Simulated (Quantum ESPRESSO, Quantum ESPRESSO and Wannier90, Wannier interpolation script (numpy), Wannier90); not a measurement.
# Strain and the Hall conductivities of FeCo

How sensitive is the Hall response of FeCo to the lattice?

Program: Quantum ESPRESSO and Wannier90. Level of theory: PBE, plane waves, spinors with spin–orbit coupling; Wannier interpolation. Results are calculated unless marked as measured.

Report form: the programs' logs are mostly left out.

## (1) Set-up

The structure is cubic, space group Pm-3m (No. 221). Conventional cell: a = 2.857 Å, b = 2.857 Å, c = 2.857 Å, α = 90.00°, β = 90.00°, γ = 90.00°. Nearest to Fe lie 8 Co at 2.47 Å. Co has 8 Fe at 2.47 Å nearest. Farther neighbours are not listed.

The cell is taken from the Crystallography Open Database. 

## (2) Self-consistent run, Quantum ESPRESSO

Anomalous and spin Hall currents need spin–orbit coupling here, so the states are spinors from the start. The run fixes the density and the energy scale for the windows of the Wannier step. With the coupling on, the direction of the moments lowers the symmetry and decides which components may be finite.

Starting order: parallel moments, majority spin along (0.00, 0.00, 1.00).

Contents of scf.in:

```
&control
  calculation = 'scf', prefix = 'w', outdir = './tmp', pseudo_dir = './pseudo'
/
&system
  ibrav = 0, nat = 2, ntyp = 2
  ecutwfc = 82
  occupations = 'smearing', smearing = 'fd', degauss = 0.003675
  nbnd = 55
  noncolin = .true., lspinorb = .true.
  starting_magnetization(1) = 0.262, angle1(1) = 0.0000, angle2(1) = 0.0000
  starting_magnetization(2) = 0.176, angle1(2) = 0.0000, angle2(2) = 0.0000
/
&electrons
  conv_thr = 1e-09, mixing_beta = 0.4, mixing_mode = 'plain', electron_maxstep = 100
/
CELL_PARAMETERS angstrom
 2.85700000 0.00000000 0.00000000
 0.00000000 2.85700000 0.00000000
 0.00000000 0.00000000 2.85700000
ATOMIC_SPECIES
 Fe 1.0 Fe.upf
 Co 1.0 Co.upf
ATOMIC_POSITIONS crystal
 Fe 0.50000000 0.50000000 0.50000000
 Co 0.00000000 0.00000000 0.00000000
K_POINTS automatic
 7 7 7 0 0 0
```

Run with:

```sh
> OMP_NUM_THREADS=1 mpirun -n 4 pw.x -nk 4 -in scf.in > scf.out
```

The job ended after 67 s (4 MPI ranks of Intel Xeon at 2.50GHz (Skylake/Cascade Lake), shared host; 4.4 min of CPU time).

This step gave:

- Fermi energy: 18.41 eV
- magnetization: 0, 0, 4.55 μB
- absolute magnetization: 4.89 μB

The run ends ferromagnetic, in the typed pattern.

## (3) Non-self-consistent run

This interface needs every point of a uniform mesh, without symmetry, and many empty states for the outer window.

Contents of nscf.in:

```
&control
  calculation = 'nscf', prefix = 'w', outdir = './tmp', pseudo_dir = './pseudo', verbosity = 'low'
/
&system
  ibrav = 0, nat = 2, ntyp = 2
  ecutwfc = 82
  occupations = 'smearing', smearing = 'fd', degauss = 0.003675
  nbnd = 90
  noncolin = .true., lspinorb = .true.
  starting_magnetization(1) = 0.262, angle1(1) = 0.0000, angle2(1) = 0.0000
  starting_magnetization(2) = 0.176, angle1(2) = 0.0000, angle2(2) = 0.0000
  nosym = .true., noinv = .true.
/
&electrons
  conv_thr = 1e-09, mixing_beta = 0.4, mixing_mode = 'plain', electron_maxstep = 100, diago_full_acc = .true.
/
CELL_PARAMETERS angstrom
 2.85700000 0.00000000 0.00000000
 0.00000000 2.85700000 0.00000000
 0.00000000 0.00000000 2.85700000
ATOMIC_SPECIES
 Fe 1.0 Fe.upf
 Co 1.0 Co.upf
ATOMIC_POSITIONS crystal
 Fe 0.50000000 0.50000000 0.50000000
 Co 0.00000000 0.00000000 0.00000000
K_POINTS crystal
125
 0.0000000000 0.0000000000 0.0000000000 0.00800000
 0.0000000000 0.0000000000 0.2000000000 0.00800000
 0.0000000000 0.0000000000 0.4000000000 0.00800000
 ... (the rest of the uniform mesh)
```

Run with:

```sh
> OMP_NUM_THREADS=1 mpirun -n 4 pw.x -nk 4 -in nscf.in > nscf.out
```

Run time: 3.6 min. Hardware: 4 MPI ranks; 14 min of CPU time.

## (4) Overlaps, projections and spin matrices

Overlaps between neighbouring points give spreads and the position operator; the spin matrices serve the spin current.

Contents of pw2wan.in:

```
&inputpp
  outdir = './tmp', prefix = 'w', seedname = 'w'
  write_mmn = .true., write_amn = .true., write_spn = .true., spn_formatted = .true.
/
```

Run with:

```sh
> OMP_NUM_THREADS=1 mpirun -n 4 pw2wannier90.x -in pw2wan.in > pw2wannier90.out
```

It took 68 s on 4 MPI ranks; 4.5 min of CPU time.

## (5) Wannier90

The subspace is chosen for smoothness across the zone with the frozen states kept; with no localisation steps the functions are the projections of the trial orbitals on that subspace.

Contents of w.win:

```
num_wann = 36
num_bands = 74
exclude_bands = 1-16
dis_win_max = 68.38
dis_froz_max = 21.41
dis_num_iter = 100
dis_conv_tol = 1e-7
dis_mix_ratio = 0.8
num_iter = 0
conv_tol = 1e-6
conv_window = 4
num_print_cycles = 50
guiding_centres = true
spinors = true
spn_formatted = true
write_u_matrices = true
begin projections
f=0.500000,0.500000,0.500000:s;p;d
f=0.000000,0.000000,0.000000:s;p;d
end projections
begin unit_cell_cart
ang
 2.85700000 0.00000000 0.00000000
 0.00000000 2.85700000 0.00000000
 0.00000000 0.00000000 2.85700000
end unit_cell_cart
begin atoms_frac
Fe 0.50000000 0.50000000 0.50000000
Co 0.00000000 0.00000000 0.00000000
end atoms_frac
mp_grid = 5 5 5
begin kpoints
 0.0000000000 0.0000000000 0.0000000000
 0.0000000000 0.0000000000 0.2000000000
 0.0000000000 0.0000000000 0.4000000000
 ... (the rest of the uniform mesh)
end kpoints
```

Run with:

```sh
> OMP_NUM_THREADS=1 mpirun -n 4 wannier90.x w > wannier90.out
```

This step gave:

| Quantity | Value |
| --- | --- |
| gauge-invariant spread | 19.67 Å² |
| diagonal spread | 2.29e-6 Å² |
| off-diagonal spread | 16.38 Å² |
| total spread | 36.05 Å² |

Interpolated by postw90 (geninterp) along a path through the zone, the model misses the run's bands near the Fermi energy by 8.3 meV r.m.s. (85 meV at most).

## (6) Interpolation on dense meshes

The Berry curvature peaks sharply where spin–orbit coupling splits states near the Fermi energy, so the sum is repeated on finer meshes, and a temperature smooths the occupation step.

A script takes Wannier90's subspace and gauge as they are, with no iterations of its own, and reads the exact spin matrices. Pairs of states closer than 0.02 eV are damped in the spin and orbital sums (the key broadening serves the optics alone). Meshes are rounded to multiples of the Wannier mesh, and the results are averaged over the point group, which imposes its zeros and equalities. Vectors are given as (σ_yz, σ_zx, σ_xy). The axis is that of the majority spin, which the programs print as a positive magnetization (up less down electrons); the magnetic moment of electrons points against their spin, so papers that count along it give the other sign.

Contents of berry.in:

```
seed = w
model = wannier90
reduce_mesh = true
fermi_energy = 18.41456
temperature = 100
threads = 4
electrons = 17
moments = 0.000 0.000 2.872  0.000 -0.000 1.821
meshes = 25 25 25  60 60 60  90 90 90
outer_window = 9.12 68.38
frozen_window = 9.12 21.41
broadening = 0.05
plane = -0.5 -0.5 -0.0  1 0 0  0 1 0
plane_points = 61
node_window = 0.2
node_mesh = 14
```

Run with:

```sh
> python berry.py berry.in
```

Elapsed: 6 min, on 4 threads; peak memory 0.59 GiB.

The model follows the run's bands within 1.5 eV of the Fermi energy to 8.3 meV r.m.s. and 85 meV at worst, inside the 50 and 400 meV that were set as limits.

On the meshes from coarse to fine the Hall conductivity along the spin axis at 100 K reads -283, -252 and -290 S/cm. The last step changes it by about 13 %, so the sum is not converged.

On the meshes from coarse to fine the spin Hall component z:xy at 100 K reads 5, -8 and -10 (hbar/e) S/cm. The value is small, and the last step changes it by about 2.

T = 100 K, mesh [90, 90, 90]. Table of anomalous Hall conductivity, xy by shift of the Fermi energy, zero at the neutral filling:

shift of the Fermi energy (eV), anomalous Hall conductivity, xy (S/cm) and a bar from the least value:
```
    -1.50       1021 ##############################
    -1.35        -80 ###########
    -1.20       -500 ###
    -1.05       -276 #######
    -0.95       -390 #####
    -0.80        -61 ###########
    -0.65       -131 ##########
    -0.50       -122 ##########
    -0.35        -95 ##########
    -0.20       -254 #######
    -0.05       -211 ########
     0.00       -290 #######
     0.05       -316 ######
     0.20         18 ############
     0.35       -410 #####
     0.50       -678 
     0.65       -356 ######
     0.80        127 ##############
     0.95        308 #################
     1.05        404 ###################
     1.20        177 ###############
     1.35         49 #############
     1.50         -6 ############
```

T = 100 K, mesh [90, 90, 90]. Table of spin Hall conductivity, z:xy by shift of the Fermi energy, zero at the neutral filling:

shift of the Fermi energy (eV), spin Hall conductivity, z:xy ((hbar/e) S/cm) and a bar from the least value:
```
    -1.50        266 ###################
    -1.40        118 ###########
    -1.35        138 ############
    -1.25        126 ###########
    -1.20         91 #########
    -1.10        222 ################
    -1.00        240 #################
    -0.95        204 ###############
    -0.85         55 #######
    -0.75         17 #####
    -0.70         30 ######
    -0.60         34 ######
    -0.55         21 #####
    -0.45         23 #####
    -0.35         36 ######
    -0.30         32 ######
    -0.20        -21 ###
    -0.10        -14 ###
    -0.05         -9 ####
     0.00        -10 ####
     0.05         -5 ####
     0.10         23 #####
     0.20        180 ##############
     0.30         18 #####
     0.35        -74 
     0.45         28 ######
     0.55          6 ####
     0.60        100 ##########
     0.70        470 ##############################
     0.75        434 ############################
     0.85        473 ##############################
     0.95        395 ##########################
     1.00        234 #################
     1.10         32 ######
     1.20         74 ########
     1.25        130 ###########
     1.35        172 ##############
     1.40        185 ##############
     1.50        283 ####################
```

## (7) SCF on spinors, Quantum ESPRESSO

The cell is changed (axial strain +0.040, counted from the unstrained cell), and the chain is run anew.

Starting order: parallel moments, majority spin along (0.00, 0.00, 1.00).

The cell differs from the one that the last finished run ended in (a 2.857 → 2.802 Å, b 2.857 → 2.802 Å, c 2.857 → 2.971 Å).

Changes to scf.in since step 2:

```diff
@@ -16,5 +16,5 @@
 CELL_PARAMETERS angstrom
- 2.85700000 0.00000000 0.00000000
- 0.00000000 2.85700000 0.00000000
- 0.00000000 0.00000000 2.85700000
+ 2.80151899 0.00000000 0.00000000
+ 0.00000000 2.80151899 0.00000000
+ 0.00000000 0.00000000 2.97128000
 ATOMIC_SPECIES
@@ -26,2 +26,2 @@
 K_POINTS automatic
- 7 7 7 0 0 0
+ 8 8 7 0 0 0
```

Run with:

```sh
> OMP_NUM_THREADS=1 mpirun -n 4 pw.x -nk 4 -in scf.in > scf.out
```

Wall time 1.8 min (4 MPI ranks); 7.3 min of CPU time.

Read from the output:

- Fermi energy: 18.36 eV
- magnetization: 0, 0, 4.59 μB
- absolute magnetization: 4.88 μB

The run ends ferromagnetic, in the typed pattern.

## (8) Wannier90

Wannier90 is run for this member, with no localisation steps.

Changes to w.win since step 5:

```diff
@@ -3,4 +3,4 @@
 exclude_bands = 1-16
-dis_win_max = 68.38
-dis_froz_max = 21.41
+dis_win_max = 69.14
+dis_froz_max = 21.36
 dis_num_iter = 100
@@ -22,5 +22,5 @@
 ang
- 2.85700000 0.00000000 0.00000000
- 0.00000000 2.85700000 0.00000000
- 0.00000000 0.00000000 2.85700000
+ 2.80151899 0.00000000 0.00000000
+ 0.00000000 2.80151899 0.00000000
+ 0.00000000 0.00000000 2.97128000
 end unit_cell_cart
```

Run with:

```sh
> OMP_NUM_THREADS=1 mpirun -n 4 wannier90.x w > wannier90.out
```

Read from the output:

```
gauge-invariant spread : 19.54 Å²
diagonal spread        : 2.24e-6 Å²
off-diagonal spread    : 16.23 Å²
total spread           : 35.77 Å²
```

Interpolated by postw90 (geninterp) along a path through the zone, the model misses the run's bands near the Fermi energy by 11 meV r.m.s. (79 meV at most).

## (9) Berry-phase sums

The same sums are made on Wannier90's model.

Contents of berry.in:

```
seed = w
model = wannier90
reduce_mesh = true
fermi_energy = 18.35688
temperature = 100
threads = 4
electrons = 17
moments = -0.000 0.000 2.891  0.000 -0.000 1.818
meshes = 25 25 25  60 60 60  90 90 90
outer_window = 9.11 69.14
frozen_window = 9.11 21.36
broadening = 0.05
plane = -0.5 -0.5 -0.0  1 0 0  0 1 0
plane_points = 61
node_window = 0.2
node_mesh = 14
```

Run with:

```sh
> python berry.py berry.in
```

It took 6 min on 4 threads; peak memory 0.6 GiB; 21 min of CPU time.

The model follows the run's bands within 1.5 eV of the Fermi energy to 11 meV r.m.s. and 79 meV at worst, inside the 50 and 400 meV that were set as limits.

On the meshes from coarse to fine the Hall conductivity along the spin axis at 100 K reads -418, -372 and -367 S/cm. The last step changes it by about 1 %.

On the meshes from coarse to fine the spin Hall component z:xy at 100 K reads -53, -30 and -38 (hbar/e) S/cm. The last step changes it by about 20 %, so the sum is not converged.

## (10) The other members

The remaining members follow the same steps, on meshes that follow the cell. Their meshes and the values on the three meshes of the zone sum are listed; a run whose values don't stand shows the reason.

```csv
run,SCF mesh,Wannier mesh,finest sum,net moment (μB),"Hall value where the run is magnetic, else spin Hall, on the three meshes"
axial strain -0.020,7×7×8,5×5×5,90×90×90,4.54,"-164, -209, -230"
volume strain -0.030,7×7×7,5×5×5,90×90×90,4.54,the model could not be checked on a path
volume strain +0.030,7×7×7,5×5×5,85×85×85,4.57,"-285, -251, -215"
```

## (11) Side by side

| run | Hall conductivity along the spin axis (S/cm) | spin Hall conductivity ((hbar/e) S/cm) | miss along the path near the Fermi energy, r.m.s. (eV) |
| --- | --- | --- | --- |
| unstrained | -290 | -10 | 0.0083 |
| axial strain +0.040 | -367 | -38 | 0.0112 |
| axial strain -0.020 | -230 | 4 | 0.0082 |
| volume strain +0.030 | -215 | -16 | 0.008 |

The runs together. Anomalous Hall conductivity against shift of the Fermi energy, zero at the neutral filling:

```csv
shift of the Fermi energy (eV),unstrained (S/cm),axial strain +0.040 (S/cm),axial strain -0.020 (S/cm),volume strain +0.030 (S/cm)
-1.4,-86.8,-490,416,136
-1.2,-500,-926,-338,-576
-1.0,400,-523,-503,-42.6
-0.8,-60.9,-70.4,-115,-117
-0.6,-113,-88.4,-130,-76.4
-0.4,-112,-90.6,-108,-148
-0.2,-254,-109,-216,-219
0.0,-290,-367,-230,-215
0.2,17.8,-93.9,66.7,-60.5
0.4,-680,-158,-248,-702
0.6,-390,-702,-150,-309
0.8,127,356,-650,431
1.0,-29.5,1223,165,290
1.2,177,43.9,1.70,320
1.4,23.7,231,-159,-12.2
```

## (12) What came out

* Hall conductivity along the spin axis, unstrained: -290 S/cm, in doubt
* Hall conductivity along the spin axis, axial strain +0.040: -367 S/cm
* Hall conductivity along the spin axis, axial strain -0.020: -230 S/cm
* Hall conductivity along the spin axis, volume strain +0.030: -215 S/cm, in doubt

In words: The Hall conductivity along the spin axis spans -367 to -215, but some of these values are in doubt, so no trend is shown. Atoms moved with the cell and were not relaxed. In doubt for unstrained: the Hall value (not converged in the mesh) and the spin Hall value (its sign changes between the meshes; on the coarsest mesh the averaging over the point group removed a part that isn't small against it). In doubt for axial strain +0.040: the spin Hall value (not converged in the mesh; on the coarsest mesh the averaging over the point group removed a part that isn't small against it). In doubt for axial strain -0.020: the spin Hall value (on the coarsest mesh the averaging over the point group removed a part that isn't small against it). In doubt for volume strain +0.030: the Hall value (not converged in the mesh) and the spin Hall value (on the coarsest mesh the averaging over the point group removed a part that isn't small against it). The net moments of the self-consistent runs, an atom, are 2.27 μB (unstrained), 2.29 μB (axial strain +0.040), 2.27 μB (axial strain -0.020), 2.27 μB (volume strain -0.030) and 2.29 μB (volume strain +0.030). The last mesh step of the sums reaches 39 S/cm, and differences under that aren't resolved. Axial strain changes the main axis by the stated share at fixed volume. Only the intrinsic part is computed; wherever there are carriers, scattering adds side-jump and skew parts of either sign. The typed magnetic state was kept; it was not shown to be the lowest, and a real sample may order otherwise.

[Logs and program files are shortened in this print: banners, set-up blocks, solver, clock and traceback lines can be left out without a mark of their own.]

[Logs are printed without paths, hosts, clocks, repeated set-up lines and the standing remarks that a program may print on its own settings, such as how far it seeks lower states.]

[Hosts, paths, dates, database ids (printed as entryN), source tags and the programs' standing remarks are cut or masked in the printed files.]

[Where a cell is said to come from a database of computed structures, the database is the Materials Project.]

[Lattice constants of own cells that a recipe calls measured were typed without a cited source.]

[This study's Quantum ESPRESSO runs used version 7.5.]
